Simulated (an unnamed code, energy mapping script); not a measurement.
# Fe2As: J from the energies of magnetic orders

How strongly do the moments of Fe2As couple under PBEsol? The plan is to run several orders and fit a Heisenberg model.

Main program and level: unnamed code; PBEsol; plane waves, collinear spin, no spin–orbit coupling.

The database entry behind the starting cell is an old determination (1935), so it need not match the best structure at ambient conditions.

In doubt: warnings of the run leave room for a lower electronic state (steps 3, 6), so energies may not be the lowest and differences between runs may mislead.

## 1. Starting point

Symmetry: P4/nmm, No. 129, tetragonal system. The conventional cell has a = 3.627 Å, b = 3.627 Å, c = 5.973 Å, α = 90.00°, β = 90.00°, γ = 90.00°. Nearest to Fe lie 4 As at 2.41 Å and 8 Fe at 2.56 to 2.68 Å. Nearest to Fe lie 5 As at 2.42 to 2.59 Å and 4 Fe at 2.68 Å. As has 9 Fe at 2.41 to 2.59 Å nearest. Farther neighbours are not listed.

A plain semilocal functional is the cheapest rung. It tends to spread open shells too far.

## 2. Run 1 (parallel; cell A, 6 atoms)

Each cell gets its own parallel run on the same mesh, so that most of the mesh error cancels in the differences.

input.yaml

```yaml
crystal:
  lattice:
    - [3.627, 0.0, 0.0]
    - [0.0, 3.627, 0.0]
    - [0.0, 0.0, 5.973]
  atoms:
    - { symbol: Fe, position: [0.0, 0.0, 0.0], spin: 2.8 }
    - { symbol: Fe, position: [0.5, 0.5, 0.0], spin: 2.8 }
    - { symbol: Fe, position: [0.0, 0.5, 0.33], spin: 2.8 }
    - { symbol: Fe, position: [0.5, 0.0, 0.67], spin: 2.8 }
    - { symbol: As, position: [0.0, 0.5, 0.735] }
    - { symbol: As, position: [0.5, 0.0, 0.265] }
magnetization:
  spin_polarized: true
kpoints:
  mp_grid: { grid: [8, 8, 5] }
hamiltonian:
  xc: pbesol
scf:
  occupations: { method: fermi_dirac, width: 0.1 }
output:
  eigenvalues: true
```

Run with:

```bash
$ dft run input.yaml --threads 4 --pin off --max-ram 14336MiB --backend cpu --events-out ev --progress --plain --runs-dir out
```

Numbers of over 12 decimals in the logs are rounded to 6 here.

The log of the run:

```text
Engine: dft, aarch64-unknown-linux-gnu
Pseudopotentials: kind: paw
Pseudopotential: Fe, paw, valence charge 16, recommended cutoff 420 eV (normal), Fe.paw
Pseudopotential: As, paw, valence charge 15, recommended cutoff 420 eV (normal), As.paw
Functional definition: PBEsol
  exchange = pbesol_x
  correlation = pbesol_c
Crystal: 6 atoms, lattice volume = 78.576 Å³
Basis set: ecut = 420 eV, 1523 PW (Γ)
Bands: 64, of which v1, the nominal top of the filled ones, is band 47 counted from 1 (46 counted from 0)
Symmetry: 16 space group operations
Space group: P4/nmm (ITA 129), of the structure as read, at distance tolerance 4.3e-5 Å
Magnetic group: BNS 129.411 (UNI 1071), of the structure as read, at distance tolerance 4.3e-5 Å
k-points: 45 of 320
Non-local potential: Fe, projectors of the file, l = 0: 3, l = 1: 2, l = 2: 3, l = 3: 1
Non-local potential: As, projectors of the file, l = 0: 2, l = 1: 2, l = 2: 3, l = 3: 1
PAW form: soft (Blöchl's): semilocal exchange-correlation on the pseudo side does not see the compensation charge
PAW frozen core: Fe, regenerated for the run's functional, and the local potential with it (the file was generated under x = pbe(κ = 0.804, μ = 0.219515), c = pbe(β = 0.066725))
PAW frozen core: As, regenerated for the run's functional, and the local potential with it (the file was generated under x = pbe(κ = 0.804, μ = 0.219515), c = pbe(β = 0.066725))
PAW one-centre angular grid: Fe, 590 points (default); XC on 64 Gauss nodes
PAW one-centre angular grid: As, 590 points (default); XC on 64 Gauss nodes
Initial density: superposition of atomic densities (chi_scale 0.1, normalization cell)
Starting moments: Σ|m| = 11.2 μB on 4 of 6 sites
Initial wavefunctions: pseudopotential atomic-orbital guess
Functional: x = pbesol(κ = 0.804, μ = 0.123457), c = pbesol(β = 0.046)
SCF iter   1: F=—  HF=-27419.871069 eV  |F-HF|=—  |Δ(HF+E_count)|=         —  Δρ=1.08e-1 (↑1.08e-1 ↓7.04e-2)  dr2=3.72e0  dr2_m=5.07e0  M=7.641 μB ∫|m|=8.123 μB  β_m=0.30  ethr=3.10e-3  ⟨swp⟩=5.2  Hψ=18627  notcnv=0  defer=29
Mixer restart at iter 1: flushing history
preconditioner: auto → Kerker (q_TF=auto, 2.811 Å⁻¹)  [metal: Δε(μ)=0.004 eV  Ē_g=8.578 eV  σ=0.100 eV  W_gap=0.01  n_scr=36 (ndim 8)  ℏωp=27.1 eV  f_vac=0.000  D(μ)=7.31/eV (n_scr^D=106)]
spin=Collinear: Kerker preconditioning applied to the charge; magnetization (m = ρ↑ − ρ↓) channel mixes plain (no charge-response kernel on spin).
SCF iter   2: F=—  HF=-27419.396477 eV  |F-HF|=—  |Δ(HF+E_count)|=   4.75e-1  Δρ=6.18e-2 (↑6.11e-2 ↓6.18e-2)  dr2=2.30e0  dr2_m=2.56e0  M=7.562 μB ∫|m|=8.104 μB  β_m=0.56  ethr=3.10e-3  ⟨swp⟩=2.0  Hψ=7634  notcnv=0  defer=330
SCF iter   3: F=—  HF=-27422.160847 eV  |F-HF|=—  |Δ(HF+E_count)|=    2.76e0  Δρ=3.79e-2 (↑3.79e-2 ↓2.80e-2)  dr2=1.23e0  dr2_m=6.93e-1  M=6.769 μB ∫|m|=7.398 μB  β_m=0.67  ethr=2.45e-3  ⟨swp⟩=3.0  Hψ=9000  notcnv=0  defer=329
SCF iter   4: F=—  HF=-27422.100675 eV  |F-HF|=—  |Δ(HF+E_count)|=   6.02e-2  Δρ=1.26e-2 (↑1.26e-2 ↓9.53e-3)  dr2=6.68e-1  dr2_m=3.56e-2  M=6.468 μB ∫|m|=7.105 μB  β_m=0.75  ethr=1.30e-3  ⟨swp⟩=2.6  Hψ=8680  notcnv=0  defer=345
SCF iter   5: F=—  HF=-27422.022299 eV  |F-HF|=—  |Δ(HF+E_count)|=   7.84e-2  Δρ=2.03e-2 (↑6.94e-3 ↓2.03e-2)  dr2=4.36e-1  dr2_m=4.21e-2  M=6.512 μB ∫|m|=7.100 μB  β_m=0.64  ethr=7.11e-4  ⟨swp⟩=2.5  Hψ=8144  notcnv=0  defer=346
SCF iter   6: F=—  HF=-27422.057578 eV  |F-HF|=—  |Δ(HF+E_count)|=   3.53e-2  Δρ=7.68e-3 (↑4.38e-3 ↓7.68e-3)  dr2=5.18e-2  dr2_m=1.45e-2  M=6.545 μB ∫|m|=7.136 μB  β_m=0.82  ethr=4.64e-4  ⟨swp⟩=2.2  Hψ=8764  notcnv=0  defer=350
SCF iter   7: F=—  HF=-27422.049552 eV  |F-HF|=—  |Δ(HF+E_count)|=         —  Δρ=4.17e-3 (↑1.44e-3 ↓4.17e-3)  dr2=2.41e-2  dr2_m=2.08e-3  M=6.600 μB ∫|m|=7.212 μB  β_m=0.82  ethr=5.51e-5  ⟨swp⟩=2.5  Hψ=10698  notcnv=0  defer=350
Mixer restart at iter 7: flushing history
SCF iter   8: F=—  HF=-27422.061897 eV  |F-HF|=—  |Δ(HF+E_count)|=   1.23e-2  Δρ=1.88e-3 (↑1.88e-3 ↓1.39e-3)  dr2=6.22e-3  dr2_m=1.32e-3  M=6.568 μB ∫|m|=7.179 μB  β_m=0.86  ethr=2.56e-5  ⟨swp⟩=2.0  Hψ=10826  notcnv=0  defer=351
[...]
SCF iter  10: F=—  HF=-27422.057520 eV  |F-HF|=—  |Δ(HF+E_count)|=   2.83e-3  Δρ=1.21e-3 (↑1.00e-3 ↓1.21e-3)  dr2=2.16e-3  dr2_m=3.00e-5  M=6.558 μB ∫|m|=7.164 μB  β_m=0.81  ethr=6.62e-6  ⟨swp⟩=2.0  Hψ=10205  notcnv=0  defer=351
SCF iter  11: F=—  HF=-27422.058457 eV  |F-HF|=—  |Δ(HF+E_count)|=   9.37e-4  Δρ=4.12e-4 (↑3.87e-4 ↓4.12e-4)  dr2=1.90e-4  dr2_m=6.45e-5  M=6.565 μB ∫|m|=7.172 μB  β_m=0.78  ethr=2.30e-6  ⟨swp⟩=2.0  Hψ=9512  notcnv=0  defer=347
SCF iter  12: F=—  HF=-27422.058498 eV  |F-HF|=—  |Δ(HF+E_count)|=   4.08e-5  Δρ=5.04e-4 (↑1.07e-4 ↓5.04e-4)  dr2=1.74e-4  dr2_m=5.87e-5  M=6.568 μB ∫|m|=7.175 μB  β_m=0.89  ethr=2.02e-7  ⟨swp⟩=2.0  Hψ=9420  notcnv=0  defer=347
SCF iter  13: F=—  HF=-27422.058543 eV  |F-HF|=—  |Δ(HF+E_count)|=   4.52e-5  Δρ=4.03e-4 (↑4.03e-4 ↓2.62e-4)  dr2=2.71e-4  dr2_m=4.07e-6  M=6.568 μB ∫|m|=7.176 μB  β_m=0.72  ethr=1.85e-7  ⟨swp⟩=2.0  Hψ=9640  notcnv=0  defer=347
SCF iter  14: F=—  HF=-27422.058494 eV  |F-HF|=—  |Δ(HF+E_count)|=   4.89e-5  Δρ=1.65e-4 (↑6.61e-5 ↓1.65e-4)  dr2=3.93e-5  dr2_m=2.18e-6  M=6.569 μB ∫|m|=7.177 μB  β_m=0.73  ethr=1.85e-7  ⟨swp⟩=2.0  Hψ=8546  notcnv=0  defer=347
SCF iter  15: F=—  HF=-27422.058495 eV  |F-HF|=—  |Δ(HF+E_count)|=   9.35e-7  Δρ=6.62e-5 (↑1.66e-5 ↓6.62e-5)  dr2=5.42e-6  dr2_m=5.34e-7  M=6.570 μB ∫|m|=7.178 μB  β_m=0.86  ethr=4.18e-8  ⟨swp⟩=1.6  Hψ=6061  notcnv=0  defer=347
SCF iter  16: F=—  HF=-27422.058496 eV  |F-HF|=—  |Δ(HF+E_count)|=   1.86e-7  Δρ=1.53e-5 (↑1.53e-5 ↓1.45e-5)  dr2=7.56e-7  dr2_m=1.16e-9  M=6.570 μB ∫|m|=7.178 μB  β_m=0.93  ethr=5.77e-9  ⟨swp⟩=1.9  Hψ=6539  notcnv=0  defer=347
SCF iter  17: F=—  HF=-27422.058496 eV  |F-HF|=—  |Δ(HF+E_count)|=  2.18e-11  Δρ=8.67e-6 (↑2.18e-6 ↓8.67e-6)  dr2=6.92e-8  dr2_m=1.34e-8  M=6.570 μB ∫|m|=7.178 μB  β_m=0.97  ethr=8.04e-10  ⟨swp⟩=2.0  Hψ=6831  notcnv=0  defer=347
SCF iter  18: F=—  HF=-27422.058496 eV  |F-HF|=—  |Δ(HF+E_count)|=   1.21e-8  Δρ=4.07e-6 (↑7.12e-7 ↓4.07e-6)  dr2=1.71e-8  dr2_m=2.61e-9  M=6.570 μB ∫|m|=7.178 μB  β_m=0.98  ethr=7.36e-11  ⟨swp⟩=1.6  Hψ=6279  notcnv=0  defer=347
SCF iter  19: F=-27422.058496 eV  HF=-27422.058496 eV  |F-HF|=1.31e-8  |Δ(HF+E_count)|=   1.16e-9  Δρ=2.68e-6 (↑7.89e-7 ↓2.68e-6)  dr2=1.38e-8  dr2_m=6.92e-10  M=6.570 μB ∫|m|=7.178 μB  ethr=1.82e-11  ⟨swp⟩=7.0  Hψ=19176  notcnv=0
SCF 1 converged in 19 iterations: F = -27422.058496 eV  dr2 = 1.38e-8
  greatest PAW one-centre occupation: 1.003 electrons in one spin orbital (limit 2), on the Fe atom at site 3 (counted from 0), in its partial waves of l = 1
SCF converged after 19 iterations
Magnetization: 6.5697 μB (50.2849 up, 43.7151 down)
Absolute magnetization: 7.1779 μB (∫|ρ↑−ρ↓|, with the PAW one-centre terms)
Spin contamination: 0.1666 ħ² per cell (⟨S²⟩ above its minimum at these occupations)
Per-site moments (μB) at R_I (Å): [(1.060804, 0.992933), (1.060804, 0.992933), (2.287816, 0.9978643125), (2.287816, 0.997864), (-0.052098, 0.992933), (-0.052098, 0.992933)]
Free energy (F): -27422.058496 eV
Harris-Foulkes:  -27422.058496 eV  (|F-HF|=1.31e-8)
Internal energy: -27421.842117 eV  (E = F + TS)
E sigma→0 (E₀):  -27421.950307 eV
Entropy (-TS):   -0.216378 eV (-36.063 meV/atom)
Fermi energy:    17.135452 eV
--- Per-component energies (eV) ---
  E_band       = -1226.494146
  E_kinetic    = 1617.804559
  E_local      = -11890.018801  (includes V_loc(G=0)·N_el)
  E_nonlocal   = -446.911246
  E_hartree    = 5499.694285
  E_xc         = -626.410273
  E_vxc        = -765.252783  (∫ρ·V_xc dr)
  E_paw        = -8934.088538  (= ΣΔE_a)
  E_vpaw       = -741.504546  (= ΣTr[D̂ρ^β])
  E_aug_tail   = 0.003480  (compensation charges beyond the density's cutoff)
  E_ewald      = -12644.565247
  E_core_change = 2.649664  (= ΣΔE_core)
  E_smearing   = -0.216378  (= −TS)
  E_closure    = 0.000000  (closes the sum)
  Σ components = -27422.058496   (vs F -27422.058496, Δ=0.00e0)
--- Band table (eV; the first three rows and the last of 90) ---
  k-point 0 ↑: bands = [... 43 lower, 15.5494, 15.8371, 15.8371, 16.4182, 16.4603, 16.4603, 16.6907, 17.6286, ... 13 higher]
  k-point 1 ↑: bands = [... 43 lower, 15.4350, 15.6819, 15.6819, 16.4464, 16.6903, 16.8114, 16.8114, 17.6286, ... 13 higher]
  k-point 2 ↑: bands = [... 43 lower, 15.1318, 15.4741, 15.4741, 16.4885, 16.6895, 17.4491, 17.4491, 17.6286, ... 13 higher]
  k-point 44 ↓: bands = [... 43 lower, 16.9686, 17.2084, 17.2084, 17.8569, 17.8569, 18.0646, 18.0646, 18.1898, ... 13 higher]
```

It took 15 s on 4 threads of Arm Neoverse V2, shared host; peak memory 0.69 GiB; 55 s of CPU time.

Spin moment in the sphere by atom:

| atom | spin moment in the sphere (μB) |
| --- | --- |
| Fe1 | 1.06 |
| Fe2 | 1.06 |
| Fe3 | 2.29 |
| Fe4 | 2.29 |
| As5 | -0.05 |
| As6 | -0.05 |

The run ends ferromagnetic.

## 3. Order 2: compensated +−+−, cell A of 6 atoms

This order reverses 2 of the 2 neighbours at 2.56 Å and 2 of the 4 neighbours at 2.68 Å, counted for an average magnetic atom.

input.yaml, the sections that differ from step 2:

```yaml
crystal:
  lattice:
    - [3.627, 0.0, 0.0]
    - [0.0, 3.627, 0.0]
    - [0.0, 0.0, 5.973]
  atoms:
    - { symbol: Fe, position: [0.0, 0.0, 0.0], spin: 2.8 }
    - { symbol: Fe, position: [0.5, 0.5, 0.0], spin: -2.8 }
    - { symbol: Fe, position: [0.0, 0.5, 0.33], spin: 2.8 }
    - { symbol: Fe, position: [0.5, 0.0, 0.67], spin: -2.8 }
    - { symbol: As, position: [0.0, 0.5, 0.735] }
    - { symbol: As, position: [0.5, 0.0, 0.265] }
# magnetization, kpoints, hamiltonian, scf, output: as in step 2
```

The log of the run:

```text
[...]
Crystal: 6 atoms, lattice volume = 78.576 Å³
Basis set: ecut = 420 eV, 1523 PW (Γ)
Bands: 64, of which v1, the nominal top of the filled ones, is band 47 counted from 1 (46 counted from 0)
Symmetry: 4 space group operations
[...]
k-points: 75 of 320 (time reversal used)
[...]
Starting moments: Σ|m| = 11.2 μB on 4 of 6 sites
Starting magnetic order: antiferromagnet; an inversion exchanges its spin sublattices: spin-degenerate at every k-point
[...]
SCF iter   1: F=—  HF=-27419.590315 eV  |F-HF|=—  |Δ(HF+E_count)|=         —  Δρ=8.86e-2 (↑8.86e-2 ↓8.86e-2)  dr2=4.06e0  dr2_m=4.70e0  M=0.000 μB ∫|m|=8.203 μB  β_m=0.30  ethr=3.10e-3  ⟨swp⟩=5.1  Hψ=31421  notcnv=0  defer=95
[...]
SCF iter  26: F=-27421.808983 eV  HF=-27421.808983 eV  |F-HF|=7.11e-8  |Δ(HF+E_count)|=   1.74e-9  Δρ=5.70e-6 (↑5.70e-6 ↓4.72e-6)  dr2=7.61e-8  dr2_m=6.32e-9  M=-3.290 μB ∫|m|=7.874 μB  ethr=3.28e-11  ⟨swp⟩=7.2  Hψ=32040  notcnv=0
SCF 1 converged in 26 iterations: F = -27421.808983 eV  dr2 = 7.61e-8
[...]
Starting moments: Σ|m| = 11.2 μB on 4 of 6 sites; this step starts from the density that it was given
[...]
an SCF towards the filling of the open d shells in which the orbitals that avoid the neighbouring atoms hold both spins ahead of the others, with the run's symmetry operations kept, reached no lower state that the run goes on to. This is no proof of a minimum
[...]
SCF 2 converged in 19 iterations: F = -27422.058496 eV  dr2 = 3.65e-8
[...]
WARN: the run's close named another order or size of the moments than the input gives or it holds, and an SCF from ferromagnetic starting moments (-2.80, -2.80, -2.80, -2.80, 0.00, 0.00 Bohr magnetons, atom by atom) closed 249.51 meV lower in free energy than the state that the run had reached: every number and product of the report is of that SCF, unless a later one, a look outside its group or a two-sided probe led [...]
SCF converged after 19 iterations
Magnetization: -6.5697 μB (43.7151 up, 50.2849 down)
Absolute magnetization: 7.1779 μB (∫|ρ↑−ρ↓|, with the PAW one-centre terms)
[...]
Per-site moments (μB) at R_I (Å): [(-1.060790, 0.992933), (-1.060790, 0.992933), (-2.287830, 0.9978643125), (-2.287829, 0.997864), (0.052098, 0.992933), (0.052098, 0.992933)]
Free energy (F): -27422.058496 eV
[...]
Internal energy: -27421.842118 eV  (E = F + TS)
E sigma→0 (E₀):  -27421.950307 eV
Entropy (-TS):   -0.216377 eV (-36.063 meV/atom)
Fermi energy:    17.135443 eV
[...]
--- Band table (eV; the first three rows and the last of 150) ---
  k-point 0 ↑: bands = [... 43 lower, 17.2635, 17.4819, 17.4819, 17.8021, 17.9242, 17.9242, 18.0180, 18.5637, ... 13 higher]
  k-point 1 ↑: bands = [... 43 lower, 17.1684, 17.1684, 17.1961, 17.9106, 18.0184, 18.2749, 18.2749, 18.5637, ... 13 higher]
  k-point 2 ↑: bands = [... 43 lower, 16.7747, 17.0832, 17.2066, 18.0155, 18.0534, 18.5637, 18.8364, 18.8364, ... 13 higher]
  k-point 74 ↓: bands = [... 43 lower, 15.1412, 15.6018, 15.6018, 16.0174, 16.0174, 16.2090, 16.2090, 16.3880, ... 13 higher]
```

Elapsed: 3.3 min, on 4 threads; peak memory 2.7 GiB; 13 min of CPU time.

Spin moment in the sphere by atom:

| atom | spin moment in the sphere (μB) |
| --- | --- |
| Fe1 | -1.06 |
| Fe2 | -1.06 |
| Fe3 | -2.29 |
| Fe4 | -2.29 |
| As5 | 0.05 |
| As6 | 0.05 |

The run ends ferromagnetic, not as typed: a moment turned or collapsed in the SCF or in the program's search for a lower state.

## 4. Order 3: compensated ++−−, cell A of 6 atoms

This order reverses 0 of the 2 neighbours at 2.56 Å and 4 of the 4 neighbours at 2.68 Å, counted for an average magnetic atom.

input.yaml, the sections that differ from step 3:

```yaml
crystal:
  lattice:
    - [3.627, 0.0, 0.0]
    - [0.0, 3.627, 0.0]
    - [0.0, 0.0, 5.973]
  atoms:
    - { symbol: Fe, position: [0.0, 0.0, 0.0], spin: 2.8 }
    - { symbol: Fe, position: [0.5, 0.5, 0.0], spin: 2.8 }
    - { symbol: Fe, position: [0.0, 0.5, 0.33], spin: -2.8 }
    - { symbol: Fe, position: [0.5, 0.0, 0.67], spin: -2.8 }
    - { symbol: As, position: [0.0, 0.5, 0.735] }
    - { symbol: As, position: [0.5, 0.0, 0.265] }
# magnetization, kpoints, hamiltonian, scf, output: as in step 3
```

The log of the run:

```text
[...]
Crystal: 6 atoms, lattice volume = 78.576 Å³
Basis set: ecut = 420 eV, 1523 PW (Γ)
Bands: 64, of which v1, the nominal top of the filled ones, is band 47 counted from 1 (46 counted from 0)
Symmetry: 16 space group operations
[...]
k-points: 45 of 320
[...]
Starting moments: Σ|m| = 11.2 μB on 4 of 6 sites
[...]
k-point 0 ↑: bands = [... 43 lower, 17.2636, 17.4819, 17.4819, 17.8021, 17.9242, 17.9242, 18.0180, 18.5638, ... 13 higher]
  k-point 1 ↑: bands = [... 43 lower, 17.1685, 17.1685, 17.1961, 17.9107, 18.0185, 18.2749, 18.2749, 18.5638, ... 13 higher]
  k-point 2 ↑: bands = [... 43 lower, 16.7747, 17.0833, 17.2066, 18.0156, 18.0534, 18.5638, 18.8364, 18.8364, ... 13 higher]
  k-point 44 ↓: bands = [... 43 lower, 15.1413, 15.6018, 15.6018, 16.0174, 16.0174, 16.2090, 16.2090, 16.3880, ... 13 higher]
[key lines of the parts left out:]
SCF converged after 19 iterations
Magnetization: -6.5697 μB (43.7151 up, 50.2849 down)
Free energy (F): -27422.058496 eV
Fermi energy:    17.135464 eV
```

It took 15 s on 4 threads; peak memory 0.68 GiB; 58 s of CPU time.

The run ends ferromagnetic, not as typed: a moment turned or collapsed in the SCF or in the program's search for a lower state.

## 5. Order 4: uncompensated +−++, cell A of 6 atoms

This order reverses 2 of the 2 neighbours at 2.56 Å and 2 of the 4 neighbours at 2.68 Å, counted for an average magnetic atom.

input.yaml, the sections that differ from step 4:

```yaml
crystal:
  lattice:
    - [3.627, 0.0, 0.0]
    - [0.0, 3.627, 0.0]
    - [0.0, 0.0, 5.973]
  atoms:
    - { symbol: Fe, position: [0.0, 0.0, 0.0], spin: 2.8 }
    - { symbol: Fe, position: [0.5, 0.5, 0.0], spin: -2.8 }
    - { symbol: Fe, position: [0.0, 0.5, 0.33], spin: 2.8 }
    - { symbol: Fe, position: [0.5, 0.0, 0.67], spin: 2.8 }
    - { symbol: As, position: [0.0, 0.5, 0.735] }
    - { symbol: As, position: [0.5, 0.0, 0.265] }
# magnetization, kpoints, hamiltonian, scf, output: as in step 4
```

The log of the run:

```text
[...]
Crystal: 6 atoms, lattice volume = 78.576 Å³
Basis set: ecut = 420 eV, 1523 PW (Γ)
Bands: 64, of which v1, the nominal top of the filled ones, is band 47 counted from 1 (46 counted from 0)
Symmetry: 8 space group operations
[...]
k-points: 45 of 320 (time reversal used)
[...]
Starting moments: Σ|m| = 11.2 μB on 4 of 6 sites
[...]
k-point 0 ↑: bands = [... 43 lower, 15.5494, 15.8371, 15.8371, 16.4182, 16.4603, 16.4603, 16.6907, 17.6286, ... 13 higher]
  k-point 1 ↑: bands = [... 43 lower, 15.4350, 15.6819, 15.6819, 16.4464, 16.6904, 16.8115, 16.8115, 17.6286, ... 13 higher]
  k-point 2 ↑: bands = [... 43 lower, 15.1318, 15.4742, 15.4742, 16.4885, 16.6896, 17.4492, 17.4492, 17.6286, ... 13 higher]
  k-point 44 ↓: bands = [... 43 lower, 16.9686, 17.2084, 17.2084, 17.8569, 17.8569, 18.0646, 18.0646, 18.1898, ... 13 higher]
[key lines of the parts left out:]
SCF converged after 19 iterations
Magnetization: 6.5697 μB (50.2849 up, 43.7151 down)
Free energy (F): -27422.058496 eV
Fermi energy:    17.135463 eV
```

Elapsed: 24 s, on 4 threads; peak memory 0.62 GiB.

The run ends ferromagnetic, not as typed: a moment turned or collapsed in the SCF or in the program's search for a lower state.

## 6. Run 5 (uncompensated +++−; cell A, 6 atoms)

This order reverses 0 of the 2 neighbours at 2.56 Å and 2 of the 4 neighbours at 2.68 Å, counted for an average magnetic atom.

input.yaml, the sections that differ from step 5:

```yaml
crystal:
  lattice:
    - [3.627, 0.0, 0.0]
    - [0.0, 3.627, 0.0]
    - [0.0, 0.0, 5.973]
  atoms:
    - { symbol: Fe, position: [0.0, 0.0, 0.0], spin: 2.8 }
    - { symbol: Fe, position: [0.5, 0.5, 0.0], spin: 2.8 }
    - { symbol: Fe, position: [0.0, 0.5, 0.33], spin: 2.8 }
    - { symbol: Fe, position: [0.5, 0.0, 0.67], spin: -2.8 }
    - { symbol: As, position: [0.0, 0.5, 0.735] }
    - { symbol: As, position: [0.5, 0.0, 0.265] }
# magnetization, kpoints, hamiltonian, scf, output: as in step 5
```

The log of the run:

```text
[...]
Crystal: 6 atoms, lattice volume = 78.576 Å³
Basis set: ecut = 420 eV, 1523 PW (Γ)
Bands: 64, of which v1, the nominal top of the filled ones, is band 47 counted from 1 (46 counted from 0)
Symmetry: 8 space group operations
[...]
k-points: 45 of 320 (time reversal used)
[...]
Starting moments: Σ|m| = 11.2 μB on 4 of 6 sites
[...]
k-point 0 ↑: bands = [... 43 lower, 16.2020, 16.2020, 16.4300, 16.8080, 16.8279, 17.1613, 17.1613, 17.4007, ... 13 higher]
  k-point 1 ↑: bands = [... 43 lower, 16.0744, 16.0744, 16.4284, 16.8150, 16.8844, 17.3830, 17.3830, 17.4007, ... 13 higher]
  k-point 2 ↑: bands = [... 43 lower, 15.8326, 15.8366, 16.4270, 16.8263, 16.9623, 17.4007, 17.8659, 17.8659, ... 13 higher]
  k-point 44 ↓: bands = [... 43 lower, 16.9500, 16.9500, 17.0667, 17.4729, 17.4729, 17.6003, 17.6427, 17.9467, ... 13 higher]
[key lines of the parts left out:]
SCF converged after 20 iterations
Magnetization: 3.2904 μB (48.6452 up, 45.3548 down)
Free energy (F): -27421.808983 eV
Fermi energy:    17.200845 eV
```

Run time: 83 s. Hardware: 4 threads; peak memory 1.7 GiB.

The run ends ferrimagnetic, 68.16 meV a magnetic atom above the parallel order of its cell (energies taken at zero occupation width, not the printed F).

(Continued in part 2 of 2.)

[Logs and program files are shortened in this print: banners, set-up blocks, solver, clock and traceback lines can be left out without a mark of their own.]

[Logs are printed without paths, hosts, clocks, repeated set-up lines and the standing remarks that a program may print on its own settings, such as how far it seeks lower states.]

[Hosts, paths, dates, database ids (printed as entryN), source tags and the programs' standing remarks are cut or masked in the printed files.]

[Where a cell is said to come from a database of computed structures, the database is the Materials Project.]
